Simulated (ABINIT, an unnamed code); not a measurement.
# A GW chain in ABINIT: K2Te (Fm-3m), part 3 of 3

How does a plane-wave GW calculation on K2Te (Fm-3m) run from the first input to the gap?

ABINIT 10.8.3; LDA and many-body steps on it, plane waves. Known limits of the many-body steps: not at the basis limit; exchange with frozen shells missing; no spin-orbit coupling; coarse k mesh.

So far. Step 4 (Empty states on the mesh, 2×2×2 mesh, 91 bands): On this mesh the gap is 1.961 eV. Step 5 (Screening, 2×2×2 mesh, 83 bands, screening to 98 eV): Local fields lower ε∞ by 19 %. On a Γ-centred mesh this coarse the value itself is usually too large, while a short band sum pulls it down.

The database entry behind the starting cell differs from later determinations by our own check (0.1 to 0.3 % short, probably kX units), so it need not match the best structure at ambient conditions.

**6. Self-energy, 2×2×2 mesh, 83 bands, screening to 98 eV**

The self-energy is evaluated for the states that the input lists, and the levels follow from it, in one-shot runs by the linearised quasiparticle equation.

This step: G0W0 on LDA, plane waves, norm-conserving pseudopotentials.

run.abi reads:

```
acell 3*1.0 Angstrom
rprim 
  0.000000000000 4.076000000000 4.076000000000
  4.076000000000 0.000000000000 4.076000000000
  4.076000000000 4.076000000000 0.000000000000
ntypat 2
znucl 19 52
natom 3
typat 1 1 2
xred 
  0.250000000000 0.250000000000 0.250000000000
  0.750000000000 0.750000000000 0.750000000000
  0.000000000000 0.000000000000 0.000000000000
pp_dirpath "pseudos"
pseudos "K.upf, Te.upf"
ecut 34
ngkpt 2 2 2
nshiftk 1
shiftk 0 0 0
kptopt 1
chksymbreak 0
istwfk *1
occopt 1
irdwfk 1
optdriver 4
nband 83
gwcalctyp 0
ecutsigx 34
symsigma 1
nkptgw 2
kptgw 
  0.5000000000 0.0000000000 0.0000000000
  0.0000000000 0.0000000000 0.0000000000
bdgw 
  16 19
  15 20
ecuteps 3.6
irdscr 1
ppmodel 1
indata_prefix "in"
outdata_prefix "out"
tmpdata_prefix "tmp"
```

Run with:

```console
$ OMP_NUM_THREADS=1 mpirun -n 4 abinit run.abi > log
```

Numbers of over 12 decimals in the logs are rounded to 6 here.

The program printed:

```text
.Version 10.8.3 of ABINIT. v10.8.2 released Aug 2026.

 Symmetries : space group Fm -3 m (#225); Bravais cF (face-center cubic)
[... echo of the input left out ...]
== DATASET  1 ==================================================================
-   mpi_nproc: 4, omp_nthreads: 1 (-1 if OMP is not activated)

--- !DatasetInfo
iteration_state: {dtset: 1, }
dimensions: {natom: 3, nkpt: 3, mband: 83, nsppol: 1, nspinor: 1, nspden: 1, mpw: 8694, }
cutoff_energies: {ecut:  34.0, pawecutdg:  -1.0, }
electrons: {nelect:   3.40000000E+01, charge:   0.00000000E+00, occopt:   1.00000000E+00, tsmear:   1.00000000E-02, }

 SIGMA: Calculation of the GW corrections

 Based on a program developped by R.W. Godby, V. Olevano, G. Onida, and L. Reining.
 Incorporated in ABINIT by V. Olevano, G.-M. Rignanese, and M. Torrent.
.Using double precision arithmetic ; gwpc =  8

[... cell and pseudopotentials left out ...]
--------------------------------------------------------------------------------

 ==== K-mesh for the wavefunctions ====
 Number of points in the irreducible wedge :     3
[... list of points left out ...]
 Together with 48 symmetry operations and time-reversal symmetry
 yields     8 points in the full Brillouin Zone.

 ==== Q-mesh for screening function ====
 Number of points in the irreducible wedge :     3
[... list of points left out ...]
 Together with 48 symmetry operations and time-reversal symmetry
 yields     8 points in the full Brillouin Zone.

 vcoul_init : cutoff-mode = AUXILIARY_FUNCTION
 q-points for optical limit:   1
     1)      0.000010    0.000020    0.000030
 setmesh: FFT mesh size selected  =    60x   60x   60
          total number of points  =       216000

 Number of electrons calculated from density =   34.0000; Expected =   34.0000
 average of density, n =  0.037201
 r_s =    1.8583
 omega_plasma =   18.6050 [eV]

 === KS Band Gaps ===
  >>>> For spin  1
   Minimum direct gap =   2.0198 [eV], located at k-point      :   0.0000  0.0000  0.0000
   Fundamental gap    =   1.9613 [eV], Top of valence bands at :   0.5000  0.0000  0.0000
                                       Bottom of conduction at :   0.0000  0.0000  0.0000
 SIGMA fundamental parameters:
 PLASMON POLE MODEL  1
 number of plane-waves for SigmaX                 8657
 number of plane-waves for SigmaC and W            307
 number of plane-waves for wavefunctions          8657
 number of bands                                    83
 number of independent spin polarizations            1
 number of spinorial components                      1
 number of k-points in IBZ                           3
 number of q-points in IBZ                           3
 number of symmetry operations                      48
 number of k-points in BZ                            8
 number of q-points in BZ                            8
 number of frequencies for dSigma/dE                 9
 frequency step for dSigma/dE [eV]                0.25
 number of omega for Sigma on real axis              0
 max omega for Sigma on real axis  [eV]           0.00
 zcut for avoiding poles [eV]                     0.10

 EPSILON^-1 parameters (SCR file):
 dimension of the eps^-1 matrix on file            307
 dimension of the eps^-1 matrix used               307
 number of plane-waves for wavefunctions          8657
 number of bands                                    83
 number of q-points in IBZ                           3
 number of frequencies                               2
 number of real frequencies                          1
 number of imag frequencies                          1

 matrix elements of self-energy operator (all in [eV])

 Perturbative Calculation

--- !SelfEnergy_ee
iteration_state: {dtset: 1, }
kpoint     : [   0.500,    0.000,    0.000, ]
spin       : 1
KS_gap     :    3.785
QP_gap     :    5.534
Delta_QP_KS:    1.749
data: !SigmaeeData |
     Band     E0 <VxcDFT>   SigX SigC(E0)      Z dSigC/dE  Sig(E)    E-E0       E
       16   0.842 -10.969 -13.653   1.754   0.790  -0.266 -11.703  -0.734   0.107
       17   0.842 -10.969 -13.653   1.754   0.790  -0.266 -11.703  -0.734   0.107
       18   4.627  -7.379  -3.238  -2.902   0.819  -0.221  -6.364   1.014   5.641
       19   5.334  -6.944  -3.330  -2.774   0.817  -0.224  -6.258   0.686   6.020

--- !SelfEnergy_ee
iteration_state: {dtset: 1, }
kpoint     : [   0.000,    0.000,    0.000, ]
spin       : 1
KS_gap     :    2.020
QP_gap     :    3.530
Delta_QP_KS:    1.511
data: !SigmaeeData |
     Band     E0 <VxcDFT>   SigX SigC(E0)      Z dSigC/dE  Sig(E)    E-E0       E
       15   0.783 -10.805 -13.449   1.738   0.790  -0.265 -11.521  -0.717   0.066
       16   0.783 -10.805 -13.449   1.738   0.790  -0.265 -11.521  -0.717   0.066
       17   0.783 -10.805 -13.449   1.738   0.790  -0.265 -11.521  -0.717   0.066
       18   2.803  -6.707  -3.035  -2.710   0.825  -0.212  -5.913   0.794   3.597
       19   5.695  -8.387  -3.512  -2.943   0.816  -0.226  -6.811   1.576   7.272
       20   5.695  -8.387  -3.512  -2.943   0.816  -0.226  -6.811   1.576   7.272

== END DATASET(S) ==============================================================
================================================================================

 -outvars: echo values of variables after computation  --------
           etotal      0.0000000000E+00
            nband          83
             nkpt           3
          spgroup         225
 [... the other variables as echoed above ...]

 Calculation completed.
```

Numbers from this step:

| Item | Value |
| --- | --- |
| G0W0 gap on the points computed | 3.490 eV |
| starting gap on the mesh | 1.961 eV |
| k of the valence top | 0.5, 0, 0 |
| k of the conduction bottom | 0, 0, 0 |
| Z at the valence top | 0.79 |
| Z at the conduction bottom | 0.825 |
| least direct G0W0 gap on the computed points | 3.531 eV |

The gap on the mesh goes from 1.96 eV to 3.49 eV, a correction of +1.53 eV.

Limits: finite bands, cutoff and mesh; exchange with frozen shells missing; no spin-orbit coupling; coarse k mesh. v1 is the top filled band, c1 the lowest empty one. The levels before and after the correction (eV, zero at the valence-band top of each column):

```csv
,conduction bottom,valence top
Kohn-Sham,1.96,0.00
G0W0,3.49,0.00
```

```csv
,level,energy (eV)
Kohn-Sham,(0.5 0 0) v2-v1,0.000
Kohn-Sham,(0.5 0 0) c1,3.785
Kohn-Sham,(0.5 0 0) c2,4.492
Kohn-Sham,Γ v3-v1,-0.059
Kohn-Sham,Γ c1,1.961
Kohn-Sham,Γ c2-c3,4.854
G0W0,(0.5 0 0) v2-v1,0.000
G0W0,(0.5 0 0) c1,5.534
G0W0,(0.5 0 0) c2,5.913
G0W0,Γ v3-v1,-0.041
G0W0,Γ c1,3.490
G0W0,Γ c2-c3,7.165
```

**8. What came out**

```json
{
 "LDA gap": "1.96 eV, indirect",
 "G0W0 gap on the mesh": "3.49 eV",
 "GW settings": "2×2×2 mesh, 83 bands, screening to 98 eV, Godby-Needs plasmon pole",
 "known limits": "not at the basis limit; exchange with frozen shells missing; no spin-orbit coupling; coarse k mesh"
}
```

G0W0 moves the gap on the mesh from 1.96 eV to 3.49 eV (+1.53 eV), with Z of 0.79 and 0.82 at the edges. Local fields lower the RPA ε∞ on this mesh from 6.38 to 5.16; a Γ-centred mesh this coarse tends to raise both, most where the direct gap is narrow, while a short band sum lowers them. Only 2 of the mesh's irreducible points were corrected, so a valley elsewhere could overtake. The dearest step here is «bands along the symmetry lines». Bands and cutoff are finite, so the gap is not at the basis limit. The miss can reach some tenths of an eV and take either sign; the mesh is an error of its own. In the G0W0 run levels were corrected at 2 k points alone, so a gap called «on the mesh» is the least over those, and an edge elsewhere would be missed. The 2×2×2 mesh is coarse for this cell, which bears on the long-range parts of exchange and screening. The norm-conserving file of at least one element keeps a d shell over frozen s and p shells of the same row. Exchange with those shells is missing from the self-energy, an error of 0.3 to 0.9 eV in cases checked, whose sign depends on which edge lies on those atoms. The many-body steps are scalar-relativistic: spin-orbit coupling is not in them.

[Paths, hosts, dates, memory and timing lines, banners, echoed tables and standing remarks are left out of the program output.]

[Logs are printed without paths, hosts, clocks, repeated set-up lines and the standing remarks that a program may print on its own settings, such as how far it seeks lower states.]

[Runs of the session that timed out or met a known fault of the program may be left out.]

[Hosts, paths, dates, database ids (printed as entryN), source tags and the programs' standing remarks are cut or masked in the printed files.]

[G0W0 gaps are taken among the corrected bands and points alone; a level outside them can change the order at an edge.]

[Where the unnamed code stands beside ABINIT at settings called matched, ABINIT's density can come from a denser mesh and the files from another edition; pairs whose starting gaps differed by over 0.03 eV were left out, so agreement reads better than it is.]
